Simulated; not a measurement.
# Ga_Mg in MgF2 (P4_2/mnm), charge +1

One charge state (+1) of a substitutional impurity in MgF2 (P4_2/mnm), run in a cell of 72 host atoms with 1 Mg taken out and 1 Ga put in.

Program: an electronic-structure code. Level of theory: plane-wave PAW DFT, PBEsol; relaxation and single points of a defect supercell at fixed charge in a uniform background. Results are calculated unless marked as measured.

### 1. Set-up

The cell holds 72 atoms: 23 Mg, 48 F and 1 Ga. Its edges and angles: a = 9.279 Å, b = 9.279 Å, c = 9.191 Å, α = 90.0°, β = 90.0°, γ = 90.0°. It derives from MgF2 (space group P4_2/mnm). Nearest the centre at fractional (0.500, 0.500, 0.667): Ga68 at 0.00 Å, F15 at 1.99 Å, F71 at 1.99 Å, F28 at 2.00 Å, F54 at 2.00 Å, F34 at 2.00 Å, F48 at 2.00 Å, Mg62 at 3.06 Å. The cell carries charge +1.

As a file:

```xyz
72
Lattice="9.2787 0.0000 0.0000 0.0000 9.2787 0.0000 0.0000 0.0000 9.1909" Properties=species:S:1:pos:R:3 pbc="T T T"
Mg    2.3197    2.3197    1.5318
Mg    0.0000    0.0000    0.0000
F     3.2315    3.2315    0.0000
F     3.7276    0.9118    1.5318
F     1.4079    1.4079    0.0000
F     0.9118    3.7276    1.5318
Mg    2.3197    2.3197    4.5955
Mg    0.0000    0.0000    3.0636
F     3.2315    3.2315    3.0636
F     3.7276    0.9118    4.5955
F     1.4079    1.4079    3.0636
F     0.9118    3.7276    4.5955
Mg    2.3197    2.3197    7.6591
Mg    0.0000    0.0000    6.1273
F     3.2315    3.2315    6.1273
F     3.7276    0.9118    7.6591
F     1.4079    1.4079    6.1273
F     0.9118    3.7276    7.6591
Mg    2.3197    6.9591    1.5318
Mg    0.0000    4.6394    0.0000
F     3.2315    7.8709    0.0000
F     3.7276    5.5512    1.5318
F     1.4079    6.0472    0.0000
F     0.9118    8.3669    1.5318
Mg    2.3197    6.9591    4.5955
Mg    0.0000    4.6394    3.0636
F     3.2315    7.8709    3.0636
F     3.7276    5.5512    4.5955
F     1.4079    6.0472    3.0636
F     0.9118    8.3669    4.5955
Mg    2.3197    6.9591    7.6591
Mg    0.0000    4.6394    6.1273
F     3.2315    7.8709    6.1273
F     3.7276    5.5512    7.6591
F     1.4079    6.0472    6.1273
F     0.9118    8.3669    7.6591
Mg    6.9591    2.3197    1.5318
Mg    4.6394    0.0000    0.0000
F     7.8709    3.2315    0.0000
F     8.3669    0.9118    1.5318
F     6.0472    1.4079    0.0000
F     5.5512    3.7276    1.5318
Mg    6.9591    2.3197    4.5955
Mg    4.6394    0.0000    3.0636
F     7.8709    3.2315    3.0636
F     8.3669    0.9118    4.5955
F     6.0472    1.4079    3.0636
F     5.5512    3.7276    4.5955
Mg    6.9591    2.3197    7.6591
Mg    4.6394    0.0000    6.1273
F     7.8709    3.2315    6.1273
F     8.3669    0.9118    7.6591
F     6.0472    1.4079    6.1273
F     5.5512    3.7276    7.6591
Mg    6.9591    6.9591    1.5318
Mg    4.6394    4.6394    0.0000
F     7.8709    7.8709    0.0000
F     8.3669    5.5512    1.5318
F     6.0472    6.0472    0.0000
F     5.5512    8.3669    1.5318
Mg    6.9591    6.9591    4.5955
Mg    4.6394    4.6394    3.0636
F     7.8709    7.8709    3.0636
F     8.3669    5.5512    4.5955
F     6.0472    6.0472    3.0636
F     5.5512    8.3669    4.5955
Mg    6.9591    6.9591    7.6591
Ga    4.6394    4.6394    6.1273
F     7.8709    7.8709    6.1273
F     8.3669    5.5512    7.6591
F     6.0472    6.0472    6.1273
F     5.5512    8.3669    7.6591
```

Known beforehand: the electronic dielectric constant, (2.03, 2.03, 2.06), and the static one, (5.73, 5.73, 4.84), from a response run on this crystal (DFPT, PBEsol) at that run's own cell.

The cell's shortest repeat is 9.2 Å.

### 2. Geometry, PBEsol

Each atom starts 0.05 Å or so off its site in a random direction: a symmetric start keeps its symmetry, and would miss off-centre moves and Jahn–Teller distortions. Forces are taken at one point at (¼, ¼, ¼). The cell holds 1 electron fewer than the neutral one, with a uniform background that keeps it neutral on the whole.

qp1.relax/input.yaml

```yaml
crystal:
  lattice:
    - [4.63936861, 0.0, 0.0]
    - [0.0, 4.63936861, 0.0]
    - [0.0, 0.0, 3.06364118]
  atoms:
    - { symbol: Mg, position: [0.5, 0.5, 0.5] }
    - { symbol: Mg, position: [0.0, 0.0, 0.0] }
    - { symbol: F, position: [0.69653738, 0.69653738, 0.0] }
    - { symbol: F, position: [0.80346262, 0.19653738, 0.5] }
    - { symbol: F, position: [0.30346262, 0.30346262, 0.0] }
    - { symbol: F, position: [0.19653738, 0.80346262, 0.5] }
  supercell: [2, 2, 3]
  defects: [{ substitution: { at: 67, symbol: Ga } }]
total_charge: 1
basis:
  ecutwfc: 420
  xc_grid: 2
hamiltonian:
  xc: pbesol
  pseudopotentials: { kind: paw, paw: { folder: soft_1 }, xc_functional: pbe }
kpoints:
  mp_grid: { grid: [1, 1, 1], shift: [0.25, 0.25, 0.25] }
scf:
  occupations: { method: fixed }
  max_iter: 100
output:
  forces: true
  charged_corrections: { epsilon: [2.03, 2.03, 2.06], static_epsilon: [5.73, 5.73, 4.84] }
relax:
  f_tol: 0.02
  max_steps: 80
  random_displacement: { amplitude: 0.05, seed: 1493 }
checkpoint:
  write: "../qp1.relax.run"
  compress: false
  write_wavefunctions: true
  write_every: 100000
```

Started as:

```sh
$ dft run input.yaml --threads 4 --pin off --max-ram 7536MiB --backend cpu --events-out ev --progress --plain --runs-dir out
```

Numbers of over 12 decimals in the logs are rounded to 6 here.

Log:

```text
[... repeated set-up lines and file paths are left out, and long positions are rounded to six places ...]
Engine: dft, aarch64-unknown-linux-gnu
Pseudopotentials: kind: paw
Pseudopotential: Mg, paw, valence charge 10, recommended cutoff 420 eV (normal), soft_1/Mg.paw
Pseudopotential: F, paw, valence charge 7, recommended cutoff 420 eV (normal), soft_1/F.paw
Pseudopotential: Ga, paw, valence charge 13, recommended cutoff 420 eV (normal), soft_1/Ga.paw
Functional definition: PBEsol
  exchange = pbesol_x
  correlation = pbesol_c
Crystal: 72 atoms, lattice volume = 791.292 Å³
Basis set: ecut = 420 eV, 15483 PW (Γ), exchange–correlation on 128×128×128 points (8 copies of the dense FFT grid, shifted against one another)
Bands: 361, of which v1, the nominal top of the filled ones, is band 289 counted from 1 (288 counted from 0)
Symmetry: 1 space group operations
k-points: 1
Non-local potential: Mg, projectors of the file, l = 0: 3, l = 1: 2, l = 2: 1
Non-local potential: F, projectors of the file, l = 0: 2, l = 1: 2, l = 2: 1
Non-local potential: Ga, projectors of the file, l = 0: 2, l = 1: 2, l = 2: 3, l = 3: 1
PAW form: soft (Blöchl's): semilocal exchange-correlation on the pseudo side does not see the compensation charge
PAW frozen core: Mg, regenerated for the run's functional, and the local potential with it (the file was generated under x = pbe(κ = 0.804, μ = 0.219515), c = pbe(β = 0.066725))
PAW frozen core: F, regenerated for the run's functional, and the local potential with it (the file was generated under x = pbe(κ = 0.804, μ = 0.219515), c = pbe(β = 0.066725))
PAW frozen core: Ga, regenerated for the run's functional, and the local potential with it (the file was generated under x = pbe(κ = 0.804, μ = 0.219515), c = pbe(β = 0.066725))
PAW one-centre angular grid: Mg, 110 points (default); XC on 64 Gauss nodes
PAW one-centre angular grid: F, 110 points (default); XC on 64 Gauss nodes
PAW one-centre angular grid: Ga, 590 points (default); XC on 64 Gauss nodes
Initial density: superposition of atomic densities (chi_scale 0.1, normalization cell, long waves kept (reshape's long-wave potential 0.14 eV rms))
Initial wavefunctions: pseudopotential atomic-orbital guess
Functional: x = pbesol(κ = 0.804, μ = 0.123457), c = pbesol(β = 0.046)
SCF iter   1: F=—  HF=-86291.137947 eV  |F-HF|=—  |Δ(HF+E_count)|=         —  Δρ=1.21e-1  dr2=7.58e1  ethr=3.10e-3  ⟨swp⟩=5.0  Hψ=1069  notcnv=0  defer=70
preconditioner: auto → Resta (q_TF=auto, 2.589 Å⁻¹)  ε∞=3.0  [insulator: Δε(μ)=4.976 eV  Ē_g=18.628 eV  n_scr=250 (ndim 8)  ℏωp=26.2 eV  f_vac=0.004  ε∞_Penn≈3.0]
SCF iter   2: F=—  HF=-86267.694621 eV  |F-HF|=—  |Δ(HF+E_count)|=    2.34e1  Δρ=5.06e-2  dr2=1.71e1  ethr=3.10e-3  ⟨swp⟩=3.0  Hψ=658  notcnv=0  defer=70
SCF iter   3: F=—  HF=-86263.805989 eV  |F-HF|=—  |Δ(HF+E_count)|=    3.89e0  Δρ=1.99e-2  dr2=3.16e0  ethr=2.96e-3  ⟨swp⟩=3.0  Hψ=566  notcnv=0  defer=69
SCF iter   4: F=—  HF=-86262.994445 eV  |F-HF|=—  |Δ(HF+E_count)|=   8.12e-1  Δρ=5.13e-3  dr2=2.07e-1  ethr=5.47e-4  ⟨swp⟩=3.0  Hψ=540  notcnv=0  defer=70
SCF iter   5: F=—  HF=-86263.003517 eV  |F-HF|=—  |Δ(HF+E_count)|=   9.07e-3  Δρ=2.09e-3  dr2=2.76e-2  ethr=3.59e-5  ⟨swp⟩=3.0  Hψ=494  notcnv=0  defer=70
SCF iter   6: F=—  HF=-86263.002404 eV  |F-HF|=—  |Δ(HF+E_count)|=   1.11e-3  Δρ=1.02e-3  dr2=5.09e-3  ethr=4.78e-6  ⟨swp⟩=3.0  Hψ=500  notcnv=0  defer=70
SCF iter   7: F=—  HF=-86263.006169 eV  |F-HF|=—  |Δ(HF+E_count)|=   3.76e-3  Δρ=2.11e-4  dr2=3.32e-4  ethr=8.81e-7  ⟨swp⟩=2.0  Hψ=559  notcnv=0  defer=70
SCF iter   8: F=—  HF=-86263.006618 eV  |F-HF|=—  |Δ(HF+E_count)|=   4.49e-4  Δρ=8.97e-5  dr2=3.57e-5  ethr=5.75e-8  ⟨swp⟩=2.0  Hψ=561  notcnv=0  defer=70
SCF iter   9: F=-86263.006616 eV  HF=-86263.006615 eV  |F-HF|=8.50e-7  |Δ(HF+E_count)|=   2.88e-6  Δρ=2.07e-5  dr2=2.23e-6  ethr=1.73e-9  ⟨swp⟩=4.0  Hψ=1140  notcnv=0
SCF 1 converged in 9 iterations: F = -86263.006616 eV  dr2 = 2.23e-6
  greatest PAW one-centre occupation: 1.000 electrons in one spin orbital (limit 2), on the Mg atom at site 13 (counted from 0), in its partial waves of l = 0
relax step   1: F+E_penalty+E_count = -86263.00661620 eV  Δ(F+E_penalty+E_count) = +0.000e0 eV  max|allowed force component| = 1.675e0 eV/Å  Δτ_max = 0.0000 Å  (9 SCF iters, dr2 threshold 1.00e-5 eV, accepted)
[... the SCF cycles and remarks between the steps are left out from here to the last step ...]
relax step   2: F+E_penalty+E_count = -86263.87011606 eV  Δ(F+E_penalty+E_count) = -8.635e-1 eV  max|allowed force component| = 1.229e0 eV/Å  Δτ_max = 0.0573 Å  (5 SCF iters, dr2 threshold 1.00e-4 eV, accepted)
relax step   3: F+E_penalty+E_count = -86264.50686599 eV  Δ(F+E_penalty+E_count) = -6.367e-1 eV  max|allowed force component| = 1.983e-1 eV/Å  Δτ_max = 0.0879 Å  (6 SCF iters, dr2 threshold 9.44e-5 eV, accepted)
relax step   4: F+E_penalty+E_count = -86264.54433676 eV  Δ(F+E_penalty+E_count) = -3.747e-2 eV  max|allowed force component| = 2.384e-2 eV/Å  Δτ_max = 0.0367 Å  (6 SCF iters, dr2 threshold 2.46e-6 eV, accepted)
SCF iter   1: F=—  HF=-86264.542724 eV  |F-HF|=—  |Δ(HF+E_count)|=         —  Δρ=2.46e-4  dr2=1.83e-4  ethr=3.84e-7  ⟨swp⟩=4.0  Hψ=826  notcnv=0  defer=70
SCF iter   2: F=—  HF=-86264.542710 eV  |F-HF|=—  |Δ(HF+E_count)|=   1.44e-5  Δρ=1.25e-4  dr2=4.92e-5  ethr=3.17e-8  ⟨swp⟩=2.0  Hψ=508  notcnv=0  defer=68
SCF iter   3: F=—  HF=-86264.544503 eV  |F-HF|=—  |Δ(HF+E_count)|=   1.79e-3  Δρ=2.40e-5  dr2=2.42e-6  ethr=8.51e-9  ⟨swp⟩=2.0  Hψ=495  notcnv=0  defer=68
SCF iter   4: F=—  HF=-86264.544503 eV  |F-HF|=—  |Δ(HF+E_count)|=   4.51e-7  Δρ=6.18e-6  dr2=1.62e-7  ethr=4.18e-10  ⟨swp⟩=2.0  Hψ=490  notcnv=0  defer=68
SCF iter   5: F=-86264.544503 eV  HF=-86264.544503 eV  |F-HF|=4.60e-9  |Δ(HF+E_count)|=   6.63e-8  Δρ=1.64e-6  dr2=1.36e-8  ethr=1.73e-11  ⟨swp⟩=4.0  Hψ=1070  notcnv=0
SCF 5 converged in 5 iterations: F = -86264.544503 eV  dr2 = 1.36e-8
relax step   5: F+E_penalty+E_count = -86264.54450276 eV  Δ(F+E_penalty+E_count) = -1.660e-4 eV  max|allowed force component| = 4.206e-3 eV/Å  Δτ_max = 0.0022 Å  (5 SCF iters, accepted)
NSCF: frozen V_eff on 1 k-points
the band table was solved once a step of the walk had ended and its energy, with any forces and stress, was formed, with the checks that follow a solve (1476 applications of the Hamiltonian). They found nothing against the state; [...]
SCF converged after 5 iterations
Free energy (F): -86264.544503 eV
Harris-Foulkes:  -86264.544503 eV  (|F-HF|=4.60e-9)
Internal energy: -86264.544503 eV  (E = F + TS)
E sigma→0 (E₀):  -86264.544503 eV
Fermi energy:    2.226248 eV
--- Per-component energies (eV) ---
  E_band       = -9611.350788
  E_kinetic    = 11273.417211
  E_local      = -66155.251118  (includes V_loc(G=0)·N_el)
  E_nonlocal   = 8606.683626
  E_hartree    = 23566.844494
  E_xc         = -4331.278968
  E_vxc        = -5569.526716  (∫ρ·V_xc dr)
  E_paw        = -18149.758732  (= ΣΔE_a)
  E_vpaw       = -4900.399097  (= ΣTr[D̂ρ^β])
  E_aug_tail   = 0.030863  (compensation charges beyond the density's cutoff)
  E_ewald      = -41079.485939
  E_core_change = 4.254060  (= ΣΔE_core)
  E_smearing   = -0.000000  (= −TS)
  E_closure    = 0.000000  (closes the sum)
  E_deformation_potential = 12.907010  (in the stress; not in F)
  Σ components = -86264.544503   (vs F -86264.544503, Δ=0.00e0)
--- Forces (eV/Å), atoms counted from 1 ---
  atom   1  Mg     0.00007581     0.00013560    -0.00008786
  atom   2  Mg     0.00010433     0.00022063     0.00001911
  [... 12 atoms left out ...]
  atom  15  F      0.00065943     0.00078323    -0.00007912
  [... 12 atoms left out ...]
  atom  28  F     -0.00057347     0.00042704     0.00018309
  [... 5 atoms left out ...]
  atom  34  F     -0.00049927     0.00042893    -0.00017395
  atom  35  F     -0.00017862     0.00000650     0.00003642
  [... 12 atoms left out ...]
  atom  48  F      0.00028611    -0.00061314     0.00004099
  [... 5 atoms left out ...]
  atom  54  F      0.00047982    -0.00039529    -0.00009810
  [... 1 atom left out ...]
  atom  56  Mg    -0.00008122     0.00006662    -0.00420529
  [... 5 atoms left out ...]
  atom  62  Mg     0.00007737     0.00014774     0.00395136
  [... 5 atoms left out ...]
  atom  68  Ga     0.00017256    -0.00007284     0.00007875
  [... 2 atoms left out ...]
  atom  71  F     -0.00082308    -0.00060918    -0.00000501
  [... 1 atom left out ...]
  max |Σ_I F_I| component: 4.45e-5 eV/Å
--- Charged-cell corrections in eV (Makov–Payne, q = +1.000 e, ε = [5.730, 5.730, 4.840]) ---
  F (periodic)     = -86264.544503  (uncorrected; the corrections below are reported, never added to it)
  E_corr1          = +0.406973  (monopole, q²α_M/2ε̄L, of the cell on which ε is isotropic)
  F Makov-Payne    = -86264.137530  (F + E_corr1; no measured alignment; for a localised charge, not one spread in a band: unchecked)
  no potential alignment in this run, which stands beside a crystal: run the host's input off dft write-host-input, and read the two finished runs by dft place-levels (neither reads a slab, a wire or a sheet, whose cell leaves a vacuum)
--- Band table (eV) ---
  k-point 0: bands = ["-68.4514", "-68.4499", "-68.1781", "-68.1780", [... 353 left out ...] "17.8269", "17.8534", "17.9113", "17.9266"]
--- Relaxed structure (5 steps of the walk, 5 accepted, 0 SCFs on fresh bases) ---
  F+E_penalty+E_count = -86264.54450276 eV   max|allowed force component| = 4.206e-3 eV/Å
  atoms:
    - { symbol: Mg, position: [0.250284, 0.250675, 0.166154] }
    - { symbol: Mg, position: [-0.000158, 0.000225, 0.000758] }
    [... 12 atoms left out ...]
    - { symbol: F, position: [0.354320, 0.354712, 0.666155] }
    [... 12 atoms left out ...]
    - { symbol: F, position: [0.404457, 0.595620, 0.508795] }
    [... 5 atoms left out ...]
    - { symbol: F, position: [0.404461, 0.595625, 0.823516] }
    - { symbol: F, position: [0.152536, 0.651689, 0.666152] }
    [... 12 atoms left out ...]
    - { symbol: F, position: [0.595237, 0.404849, 0.508803] }
    [... 5 atoms left out ...]
    - { symbol: F, position: [0.595234, 0.404847, 0.823511] }
    [... 1 atom left out ...]
    - { symbol: Mg, position: [0.499846, 0.500227, 0.002955] }
    [... 5 atoms left out ...]
    - { symbol: Mg, position: [0.499844, 0.500229, 0.329360] }
    [... 5 atoms left out ...]
    - { symbol: Ga, position: [0.499840, 0.500234, 0.666156] }
    [... 2 atoms left out ...]
    - { symbol: F, position: [0.645365, 0.645755, 0.666156] }
    [... 1 atom left out ...]
```

It took 68 s on 4 threads of Arm Neoverse V1, shared host; peak memory 1.8 GiB; 4.2 min of CPU time.

The steps of the relaxation:

```tsv
step	energy less that of the first step (eV)	largest force component (eV/Å)
1	0.0000	1.6748
2	-0.8635	1.2293
3	-1.5002	0.1983
4	-1.5377	0.0238
5	-1.5379	0.0042
```

The atoms that moved most (Å, from the sites as typed, ahead of the random displacement, the mean shift of all atoms taken out):

```tsv
atom	dx	dy	dz	length
F48	-0.027	0.027	0.086	0.094
F54	-0.027	0.027	-0.086	0.094
F28	0.027	-0.027	0.086	0.094
F34	0.027	-0.027	-0.086	0.094
F71	-0.058	-0.058	0.000	0.081
F15	0.058	0.058	0.000	0.081
Mg43	0.032	-0.032	0.005	0.046
Mg49	0.032	-0.032	-0.005	0.046
```

The largest force component ends at 0.0042 eV/Å, within the tolerance of 0.02 eV/Å. The energy fell by 1.54 eV, counted from the randomly displaced start.

Neighbours of Ga68 at the end:

```tsv
atom	distance (Å)
F15	1.910
F71	1.910
F34	1.913
F28	1.913
F48	1.913
F54	1.913
Mg62	3.095
Mg56	3.095
```

(Part 1 of 2 ends here.)

[Logs are printed without paths, hosts, clocks, repeated set-up lines and the standing remarks that a program may print on its own settings, such as how far it seeks lower states.]

[Hosts, paths, dates, database ids (printed as entryN), source tags and the programs' standing remarks are cut or masked in the printed files.]

[A defect's name tells the site on which it was built; relaxed atoms can leave that site.]

[For some hosts the program warned that the k-mesh of the response run may be too coarse for force constants and the static dielectric constant; such warnings are not shown here.]
